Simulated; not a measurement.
# Magnetic state of Cr4InCuSe8 from several starts, part 2 of 2

Wanted: the moments of Cr4InCuSe8 and the energy of each order that was tried.

Plane-wave spin-polarised DFT; first run at PBE with U = 3.5 eV on Cr d and U = 6 eV on Cu d; each input names its own settings.

So far, largest site moment (μB): step 2 (run 1 (ferro +++++)) 3.16; step 3 (start 2: ferri ++−−+) 3.09.

**4. Start 3: ferri ++++−**

Level of this step: PBE with U = 3.5 eV on Cr d and U = 6 eV on Cu d; plane-wave spin-polarised DFT, collinear, default PAW files, self-consistent single point.

The density is converged from the given moments; the state reached depends on that start.

The shells start from the occupation matrices of the lowest run so far, in the hope that the orders share one orbital state.

input.yaml reads:

```yaml
crystal:
  lattice:
    - [0.0, 5.31937748, 5.31937748]
    - [5.31937748, 0.0, 5.31937748]
    - [5.31937748, 5.31937748, 0.0]
  atoms:
    - { symbol: Cr, position: [0.86132746, 0.37955751, 0.37955751], spin: 3.0 }
    - { symbol: Cr, position: [0.37955751, 0.37955751, 0.86132746], spin: 3.0 }
    - { symbol: Cr, position: [0.37955751, 0.37955751, 0.37955751], spin: 3.0 }
    - { symbol: Cr, position: [0.37955751, 0.86132746, 0.37955751], spin: 3.0 }
    - { symbol: In, position: [0.0, 0.0, 0.0] }
    - { symbol: Cu, position: [0.75, 0.75, 0.75], spin: -1.0 }
    - { symbol: Se, position: [0.6169255, 0.1492235, 0.6169255] }
    - { symbol: Se, position: [0.13913383, 0.13913383, 0.13913383] }
    - { symbol: Se, position: [0.13913383, 0.13913383, 0.58259851] }
    - { symbol: Se, position: [0.13913383, 0.58259851, 0.13913383] }
    - { symbol: Se, position: [0.1492235, 0.6169255, 0.6169255] }
    - { symbol: Se, position: [0.6169255, 0.6169255, 0.6169255] }
    - { symbol: Se, position: [0.58259851, 0.13913383, 0.13913383] }
    - { symbol: Se, position: [0.6169255, 0.6169255, 0.1492235] }
magnetization:
  spin_polarized: true
kpoints:
  mp_grid: { grid: [4, 4, 4] }
hamiltonian:
  xc: pbe
  hubbard:
    occupation_matrices:
      a0_more:
        matrix:
          - [0.5814, 0.0048, -0.0048, 0.0, 0.0097]
          - [0.0048, 0.987, 0.0015, 0.0084, 0.0015]
          - [-0.0048, 0.0015, 0.987, 0.0084, -0.0015]
          - [0.0, 0.0084, 0.0084, 0.5814, 0.0]
          - [0.0097, 0.0015, -0.0015, 0.0, 0.987]
      a0_less:
        matrix:
          - [0.23, 0.0006, -0.0006, 0.0, 0.0013]
          - [0.0006, 0.048, 0.0001, 0.0011, 0.0001]
          - [-0.0006, 0.0001, 0.048, 0.0011, -0.0001]
          - [0.0, 0.0011, 0.0011, 0.23, 0.0]
          - [0.0013, 0.0001, -0.0001, 0.0, 0.048]
      a1_more:
        matrix:
          - [0.5814, 0.0048, 0.0048, 0.0, -0.0097]
          - [0.0048, 0.987, -0.0015, 0.0084, -0.0015]
          - [0.0048, -0.0015, 0.987, -0.0084, -0.0015]
          - [0.0, 0.0084, -0.0084, 0.5814, 0.0]
          - [-0.0097, -0.0015, -0.0015, 0.0, 0.987]
      a1_less:
        matrix:
          - [0.23, 0.0006, 0.0006, 0.0, -0.0013]
          - [0.0006, 0.048, -0.0001, 0.0011, -0.0001]
          - [0.0006, -0.0001, 0.048, -0.0011, -0.0001]
          - [0.0, 0.0011, -0.0011, 0.23, 0.0]
          - [-0.0013, -0.0001, -0.0001, 0.0, 0.048]
      a2_more:
        matrix:
          - [0.5814, -0.0048, -0.0048, 0.0, -0.0097]
          - [-0.0048, 0.987, -0.0015, -0.0084, 0.0015]
          - [-0.0048, -0.0015, 0.987, 0.0084, 0.0015]
          - [0.0, -0.0084, 0.0084, 0.5814, 0.0]
          - [-0.0097, 0.0015, 0.0015, 0.0, 0.987]
      a2_less:
        matrix:
          - [0.23, -0.0006, -0.0006, 0.0, -0.0013]
          - [-0.0006, 0.048, -0.0001, -0.0011, 0.0001]
          - [-0.0006, -0.0001, 0.048, 0.0011, 0.0001]
          - [0.0, -0.0011, 0.0011, 0.23, 0.0]
          - [-0.0013, 0.0001, 0.0001, 0.0, 0.048]
      a3_more:
        matrix:
          - [0.5814, -0.0048, 0.0048, 0.0, 0.0097]
          - [-0.0048, 0.987, 0.0015, -0.0084, -0.0015]
          - [0.0048, 0.0015, 0.987, -0.0084, 0.0015]
          - [0.0, -0.0084, -0.0084, 0.5814, 0.0]
          - [0.0097, -0.0015, 0.0015, 0.0, 0.987]
      a3_less:
        matrix:
          - [0.23, -0.0006, 0.0006, 0.0, 0.0013]
          - [-0.0006, 0.048, 0.0001, -0.0011, -0.0001]
          - [0.0006, 0.0001, 0.048, -0.0011, 0.0001]
          - [0.0, -0.0011, -0.0011, 0.23, 0.0]
          - [0.0013, -0.0001, 0.0001, 0.0, 0.048]
      a5_more:
        matrix:
          - [0.9955, 0.0, 0.0, 0.0, 0.0]
          - [0.0, 0.9909, 0.0, 0.0, 0.0]
          - [0.0, 0.0, 0.9909, 0.0, 0.0]
          - [0.0, 0.0, 0.0, 0.9955, 0.0]
          - [0.0, 0.0, 0.0, 0.0, 0.9909]
      a5_less:
        matrix:
          - [0.9899, 0.0, 0.0, 0.0, 0.0]
          - [0.0, 0.9803, 0.0, 0.0, 0.0]
          - [0.0, 0.0, 0.9803, 0.0, 0.0]
          - [0.0, 0.0, 0.0, 0.9899, 0.0]
          - [0.0, 0.0, 0.0, 0.0, 0.9803]
    sites:
      - { site: 0, l: d, u_eff: 3.5, starting_ns: [{ spin: up, occupation_matrix: a0_more }, { spin: down, occupation_matrix: a0_less }] }
      - { site: 1, l: d, u_eff: 3.5, starting_ns: [{ spin: up, occupation_matrix: a1_more }, { spin: down, occupation_matrix: a1_less }] }
      - { site: 2, l: d, u_eff: 3.5, starting_ns: [{ spin: up, occupation_matrix: a2_more }, { spin: down, occupation_matrix: a2_less }] }
      - { site: 3, l: d, u_eff: 3.5, starting_ns: [{ spin: up, occupation_matrix: a3_more }, { spin: down, occupation_matrix: a3_less }] }
      - { site: 5, l: d, u_eff: 6.0, starting_ns: [{ spin: up, occupation_matrix: a5_less }, { spin: down, occupation_matrix: a5_more }] }
scf:
  occupations: { method: fermi_dirac, width: 0.05 }
  lower_state_search: "off"
checkpoint:
  write: ground.run
  compress: false
  write_wavefunctions: false
  write_every: 100000
```

The run is started by

```bash
$ dft run input.yaml --threads 4 --pin off --max-ram 15360MiB --backend cpu --events-out ev --progress --plain --runs-dir out
```

Numbers of over 12 decimals in the logs are rounded to 6 here.

The log of the run:

```text
[...]
Crystal: 14 atoms, lattice volume = 301.032 Å³
Basis set: ecut = 420 eV, 5961 PW (Γ)
Bands: 138, of which v1, the nominal top of the filled ones, is band 108 counted from 1 (107 counted from 0)
Symmetry: 8 space group operations
k-points: 13 of 64 (time reversal used)
[...]
Starting moments: Σ|m| = 13 μB on 5 of 14 sites
[...]
Free energy (F): -69485.539537 eV
[...]
Internal energy: -69485.534471 eV  (E = F + TS)
E sigma→0 (E₀):  -69485.537004 eV
Entropy (-TS):   -0.005066 eV (-0.362 meV/atom)
Fermi energy:    9.523800 eV
[...]
--- Specified on-site occupations, and those of the state reported ---
  electrons in the specified blocks: 28.7956 specified, 28.7959 found
[...]
and 2 further, of a largest change up to 0.0000
Occupation matrices written to <dir>
[key lines of the parts left out:]
SCF converged after 19 iterations
Magnetization: 12.0008 μB (114.0004 up, 101.9996 down)
```

It took 54 s on 4 threads of Arm Neoverse V2, shared host; peak memory 1.8 GiB; 3.5 min of CPU time.

Site moment by atom:

| atom | site moment (μB) |
| --- | --- |
| Cr1 | 3.16 |
| Cr2 | 3.16 |
| Cr3 | 3.16 |
| Cr4 | 3.16 |
| In5 | 0.01 |
| Cu6 | -0.07 |
| Se7 | -0.22 |
| Se8 | -0.15 |
| Se9 | -0.15 |
| Se10 | -0.15 |
| Se11 | -0.22 |
| Se12 | -0.22 |
| Se13 | -0.15 |
| Se14 | -0.22 |

The run ends ferromagnetic, with moments up to 3.16 μB; some typed moments fell under 0.15 μB.

**5. Order 4, typed as ferri +++−−**

The density is converged from the given moments; the state reached depends on that start.

To compare like with like, the orbital state of the lowest run so far is carried over.

input.yaml, as its differences from that of step 4:

```diff
@@ -9,3 +9,3 @@
     - { symbol: Cr, position: [0.37955751, 0.37955751, 0.37955751], spin: 3.0 }
-    - { symbol: Cr, position: [0.37955751, 0.86132746, 0.37955751], spin: 3.0 }
+    - { symbol: Cr, position: [0.37955751, 0.86132746, 0.37955751], spin: -3.0 }
     - { symbol: In, position: [0.0, 0.0, 0.0] }
@@ -102,3 +102,3 @@
       - { site: 2, l: d, u_eff: 3.5, starting_ns: [{ spin: up, occupation_matrix: a2_more }, { spin: down, occupation_matrix: a2_less }] }
-      - { site: 3, l: d, u_eff: 3.5, starting_ns: [{ spin: up, occupation_matrix: a3_more }, { spin: down, occupation_matrix: a3_less }] }
+      - { site: 3, l: d, u_eff: 3.5, starting_ns: [{ spin: up, occupation_matrix: a3_less }, { spin: down, occupation_matrix: a3_more }] }
       - { site: 5, l: d, u_eff: 6.0, starting_ns: [{ spin: up, occupation_matrix: a5_less }, { spin: down, occupation_matrix: a5_more }] }
```

The log of the run:

```text
[...]
Crystal: 14 atoms, lattice volume = 301.032 Å³
Basis set: ecut = 420 eV, 5961 PW (Γ)
Bands: 138, of which v1, the nominal top of the filled ones, is band 108 counted from 1 (107 counted from 0)
Symmetry: 2 space group operations
k-points: 24 of 64 (time reversal used)
[...]
Starting moments: Σ|m| = 13 μB on 5 of 14 sites
[...]
Free energy (F): -69485.350049 eV
[...]
Internal energy: -69485.347634 eV  (E = F + TS)
E sigma→0 (E₀):  -69485.348841 eV
Entropy (-TS):   -0.002415 eV (-0.172 meV/atom)
Fermi energy:    9.563247 eV
[...]
--- Specified on-site occupations, and those of the state reported ---
  electrons in the specified blocks: 28.7956 specified, 28.7751 found
[...]
and 2 further, of a largest change up to 0.0043
Occupation matrices written to <dir>
[key lines of the parts left out:]
SCF converged after 18 iterations
Magnetization: 6.0017 μB (111.0009 up, 104.9991 down)
```

Elapsed: 93 s, on 4 threads; peak memory 2.3 GiB; 6.1 min of CPU time.

The run ends ferrimagnetic, with moments up to 3.13 μB; some typed moments fell under 0.15 μB, 13.5 meV an atom above the first run in free energy.

**6. Start 5: ferri +++−+**

To compare like with like, the orbital state of the lowest run so far is carried over.

input.yaml, as its differences from that of step 5:

```diff
@@ -11,3 +11,3 @@
     - { symbol: In, position: [0.0, 0.0, 0.0] }
-    - { symbol: Cu, position: [0.75, 0.75, 0.75], spin: -1.0 }
+    - { symbol: Cu, position: [0.75, 0.75, 0.75], spin: 1.0 }
     - { symbol: Se, position: [0.6169255, 0.1492235, 0.6169255] }
@@ -103,3 +103,3 @@
       - { site: 3, l: d, u_eff: 3.5, starting_ns: [{ spin: up, occupation_matrix: a3_less }, { spin: down, occupation_matrix: a3_more }] }
-      - { site: 5, l: d, u_eff: 6.0, starting_ns: [{ spin: up, occupation_matrix: a5_less }, { spin: down, occupation_matrix: a5_more }] }
+      - { site: 5, l: d, u_eff: 6.0, starting_ns: [{ spin: up, occupation_matrix: a5_more }, { spin: down, occupation_matrix: a5_less }] }
 scf:
```

The log of the run:

```text
[...]
Crystal: 14 atoms, lattice volume = 301.032 Å³
Basis set: ecut = 420 eV, 5961 PW (Γ)
Bands: 138, of which v1, the nominal top of the filled ones, is band 108 counted from 1 (107 counted from 0)
Symmetry: 2 space group operations
k-points: 24 of 64 (time reversal used)
[...]
Starting moments: Σ|m| = 13 μB on 5 of 14 sites
[...]
Free energy (F): -69485.350049 eV
[...]
Internal energy: -69485.347633 eV  (E = F + TS)
E sigma→0 (E₀):  -69485.348841 eV
Entropy (-TS):   -0.002415 eV (-0.173 meV/atom)
Fermi energy:    9.563269 eV
[...]
--- Specified on-site occupations, and those of the state reported ---
  electrons in the specified blocks: 28.7956 specified, 28.7751 found
[...]
and 2 further, of a largest change up to 0.0088
Occupation matrices written to <dir>
[key lines of the parts left out:]
SCF converged after 16 iterations
Magnetization: 6.0017 μB (111.0009 up, 104.9991 down)
```

It took 81 s on 4 threads; peak memory 2.3 GiB.

The run ends ferrimagnetic, with moments up to 3.13 μB; some typed moments fell under 0.15 μB, 13.5 meV an atom above the first run in free energy.

**7. Ranking**

Lowest of the starts tried; no proof of the ground state; magnetic atoms are those with over 0.25 μB in the lowest state with moments; «order kept» is no where a typed moment turned over or fell under 0.15 μB. Ranking, by row:

| typed order | final state | order kept | energy over the lowest (meV an atom) | energy (meV a magnetic atom) | largest moment (μB) | net moment (μB a cell) | atoms |
| --- | --- | --- | --- | --- | --- | --- | --- |
| ferro +++++ | ferromagnetic | no | 0 | 0 | 3.158 | 12 | 14 |
| ferri ++++- | ferromagnetic | no | 0 | 0 | 3.158 | 12 | 14 |
| ferri +++-- | ferrimagnetic | no | 13.54 | 47.37 | 3.126 | 6.002 | 14 |
| ferri +++-+ | ferrimagnetic | no | 13.54 | 47.37 | 3.126 | 6.002 | 14 |
| ferri ++--+ | antiferromagnetic | no | 18.05 | 63.18 | 3.093 | 0 | 14 |

**8. Summary of results**

| Item | Value |
| --- | --- |
| lowest state found | ferromagnetic (typed ferro +++++) |
| largest site moment in that state | 3.16 μB |
| net moment a cell in that state | 12 μB |
| next state | ferrimagnetic, 47.4 meV a magnetic atom higher |

**Reading.** Of the runs that finished, the ferromagnetic state from the start «ferro +++++» lies lowest, with moments up to 3.16 μB, 47 meV a magnetic atom below the next, a ferrimagnetic state.

**Limits.** Only 3 distinct collinear end states were compared; further patterns, canted and longer-period orders are not in the ranking. The cell is a computed entry of a database, at its computed volume; whether it is the phase that this substance takes at low temperature was not checked, so the results belong to this structure alone.

[Logs and program files are shortened in this print: banners, set-up blocks, solver, clock and traceback lines can be left out without a mark of their own.]

[Logs are printed without paths, hosts, clocks, repeated set-up lines and the standing remarks that a program may print on its own settings, such as how far it seeks lower states.]

[Hosts, paths, dates, database ids (printed as entryN), source tags and the programs' standing remarks are cut or masked in the printed files.]

[Where a cell is said to come from a database of computed structures, the database is the Materials Project.]
